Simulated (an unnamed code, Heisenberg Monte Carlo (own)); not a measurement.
## Two sublattices by hand: the ordering temperature of FeO in P-1, not its usual structure

Given the couplings of FeO in P-1, not its usual structure, at what temperature do the two kinds of site order in mean field, and which carries the larger order?

Program: the unnamed code. Level of theory: PBEsol with U = 4.5 eV on Fe d; plane-wave spin-polarised DFT, collinear, PAW, exchange couplings from one run's states; PAW set soft_1. Results are calculated unless marked as measured.

In doubt: couplings from runs with rigid moments are approximate, which bears on exchange couplings and what follows from them.

## Step 1: Starting point

It takes space group P-1 (No. 2, triclinic). The conventional cell has a = 3.049 Å, b = 3.084 Å, c = 5.275 Å, α = 87.04°, β = 88.50°, γ = 60.44°. Fe has 6 O at 2.17 to 2.30 Å nearest. Nearest to Fe lie 6 O at 2.17 to 2.23 Å. Nearest to O lie 6 Fe at 2.17 to 2.30 Å. Farther neighbours and most contacts between anions are not listed.

## Step 2: Given

Input file input.yaml:

```yaml
crystal:
  lattice:
    - [3.0488587354, 0.0, 0.0]
    - [1.5215942087, 2.6823606015, 0.0]
    - [0.1382020491, 0.2344548864, 5.2676308955]
  atoms:
    - { symbol: Fe, position: [0.5, 0.5, 0.0], spin: 3.4 }
    - { symbol: Fe, position: [0.5, 0.5, 0.5], spin: -3.4 }
    - { symbol: O, position: [0.163763, 0.170933, 0.255701] }
    - { symbol: O, position: [0.836237, 0.829067, 0.744299] }
magnetization:
  spin_polarized: true
kpoints:
  mp_grid: { grid: [10, 10, 6] }
  band_path:
    path:
      - [0.0, 0.0, 0.0]
      - [-0.5, 0.0, 0.0]
      - [0.0, 0.0, -0.5]
      - [0.0, 0.0, 0.0]
      - [0.0, -0.5, 0.0]
      - [-0.5, -0.5, -0.5]
      - [0.0, 0.0, 0.0]
    npoints: 11
hamiltonian:
  xc: pbesol
  hubbard:
    sites: [{ species: Fe, l: d, u_eff: 4.5, starting_ns: occupation_matrices }]
    projectors: ortho-atomic
  pseudopotentials: { kind: paw, paw: { folder: soft_1 }, xc_functional: pbe }
scf:
  occupations: { method: fermi_dirac, width: 0.05 }
  lower_state_search: "off"
output:
  write_bands: true
  eigenstates:
    nscf_kmesh: { grid: [10, 10, 6] }
    top_band: c44
    exchange_couplings: { magnetic: [{ species: Fe }] }
checkpoint:
  read: ground.run
```

The run is started by

```console
> dft run input.yaml --threads 4 --pin off --max-ram 8192MiB --backend cpu --events-out ev --progress --plain --runs-dir out
```

Numbers of over 12 decimals in the logs are rounded to 6 here.

Output:

```text
[...]
k-point 1 ↑: bands = [... 18 lower, 9.7522, 10.2473, 10.6997, 11.1292, 13.5271, 14.9528, 15.1428, 15.9198, ... 5 higher]
  k-point 2 ↑: bands = [... 18 lower, 9.4684, 10.5877, 10.9646, 11.0630, 14.4274, 14.8125, 15.0982, 15.8990, ... 5 higher]
  k-point 303 ↓: bands = [... 18 lower, 8.9847, 10.0716, 10.7651, 10.9789, 14.8233, 15.2234, 15.6246, 16.2787, ... 5 higher]
Occupation matrices written to <dir>
[key lines of the parts left out:]
SCF converged after 14 iterations
Magnetization: -0.0000 μB (22.0000 up, 22.0000 down)
Free energy (F): -10014.678889 eV
Fermi energy:    12.433895 eV
```

The job ended after 8.5 min (4 threads of Intel Xeon 6975P-C (Granite Rapids), shared host; peak memory 1.8 GiB; 34 min of CPU time).

This run about the antiferromagnetic state, at constrained moments, gave the couplings below, with E = −Σ J_ij e_i·e_j over ordered pairs of unit vectors. The magnetic atoms fall into two kinds: Fe(A) (Fe1) and Fe(B) (Fe2). For one atom of each kind the table lists the shells whose term z × |J| reaches 1 % of the larger total from either end (a cut chosen so that the result stays within 4 % of the full sum); s is +1 for parallel and −1 for opposed moments in this state.

| from | to | distance (Å) | z | s | J (meV) | z s J (meV) |
| --- | --- | --- | --- | --- | --- | --- |
| Fe(A) | Fe(A) | 3.05 | 2 | +1 | -1.26 | -2.52 |
| Fe(A) | Fe(A) | 3.08 | 2 | +1 | 1.25 | 2.5 |
| Fe(A) | Fe(A) | 3.09 | 2 | +1 | 1.46 | 2.92 |
| Fe(A) | Fe(A) | 6.10 | 2 | +1 | -0.144 | -0.288 |
| Fe(A) | Fe(B) | 2.64 | 2 | -1 | 3.48 | -6.96 |
| Fe(A) | Fe(B) | 3.95 | 2 | -1 | -2.77 | 5.54 |
| Fe(A) | Fe(B) | 3.98 | 2 | -1 | -2.45 | 4.9 |
| Fe(A) | Fe(B) | 4.01 | 2 | -1 | -2.58 | 5.16 |
| Fe(A) | Fe(B) | 4.08 | 2 | -1 | -1.79 | 3.58 |
| Fe(A) | Fe(B) | 4.11 | 2 | -1 | -2.24 | 4.48 |
| Fe(A) | Fe(B) | 4.16 | 2 | -1 | -1.73 | 3.46 |
| Fe(B) | Fe(A) | 2.64 | 2 | -1 | 3.48 | -6.96 |
| Fe(B) | Fe(A) | 3.95 | 2 | -1 | -2.77 | 5.54 |
| Fe(B) | Fe(A) | 3.98 | 2 | -1 | -2.45 | 4.9 |
| Fe(B) | Fe(A) | 4.01 | 2 | -1 | -2.58 | 5.16 |
| Fe(B) | Fe(A) | 4.08 | 2 | -1 | -1.79 | 3.58 |
| Fe(B) | Fe(A) | 4.11 | 2 | -1 | -2.24 | 4.48 |
| Fe(B) | Fe(A) | 4.16 | 2 | -1 | -1.73 | 3.46 |
| Fe(B) | Fe(B) | 3.05 | 2 | +1 | 1.58 | 3.16 |
| Fe(B) | Fe(B) | 3.08 | 2 | +1 | 1.31 | 2.62 |
| Fe(B) | Fe(B) | 3.09 | 2 | +1 | -1.43 | -2.86 |
| Fe(B) | Fe(B) | 5.27 | 2 | +1 | -0.158 | -0.316 |
| Fe(B) | Fe(B) | 6.17 | 2 | +1 | -0.129 | -0.258 |
| Fe(B) | Fe(B) | 6.17 | 2 | +1 | -0.19 | -0.38 |

## Step 3: The molecular fields

Let m_A and m_B be the thermal means along each atom's own direction. Each pair counts twice, so an atom of kind a feels h_a = 2 Σ_b M_ab m_b, with M_ab the sum of z s J from a to the atoms of kind b. For classical unit spins m_a ≈ h_a/(3 k_BT) near the transition, so order sets in where k_BT = (2/3) λ, with λ the largest eigenvalue of M.

| M (meV) | to Fe(A) | to Fe(B) |
| --- | --- | --- |
| from Fe(A) | 2.612 | 20.16 |
| from Fe(B) | 20.16 | 1.966 |

λ = (M_AA + M_BB)/2 + √[((M_AA − M_BB)/2)² + M_AB M_BA] = 2.289 + √[(0.3230)² + 406.4] = 22.5 meV, so T = 2 × 22.45 / (3 × 0.08617) = 174 K. The program, with all shells, gives 168 K.

## Step 4: Results

```json
{
 "largest eigenvalue of M": "22.5 meV",
 "mean-field temperature by hand": "174 K",
 "mean-field temperature of the program": "168 K"
}
```

The 2 × 2 matrix gives a mean-field temperature of 174 K, 3.6 % from the program's value. The eigenvector has m_B/m_A = 0.98: just below the transition both kinds order alike. With fluctuations the other estimates are 117 K by Tyablikov, 111 K by Monte Carlo (own code), smoothed heat-capacity peak and 123 K by its susceptibility peak.

**Limits.** On simple test lattices, Monte Carlo cells of this size put the heat-capacity peak about 5 % under the transition. In sibling runs with other settings (the kind of rotation, the Hubbard U and strain; 12 of 12 at rigid moments) the mean-field temperature, where this order stays the lowest by its couplings, runs from 122 to 309 K; it is not, or not firmly, in 2 (U = 2.25 eV on Fe d and U = 0). This exercise is set only for crystals whose listed pairs give the program's mean-field value within 4 %, so that agreement is no test of the method. Temperatures are for classical spins of fixed length. The cell is a computed entry of a database, at its computed volume; whether it is the phase that this substance takes at low temperature was not checked, so the results belong to this structure alone. The program's own search for lower states was off in the run that this rests on.

[Logs and program files are shortened in this print: banners, set-up blocks, solver, clock and traceback lines can be left out without a mark of their own.]

[Logs are printed without paths, hosts, clocks, repeated set-up lines and the standing remarks that a program may print on its own settings, such as how far it seeks lower states.]

[Hosts, paths, dates, database ids (printed as entryN), source tags and the programs' standing remarks are cut or masked in the printed files.]

[Where a cell is said to come from a database of computed structures, the database is the Materials Project.]
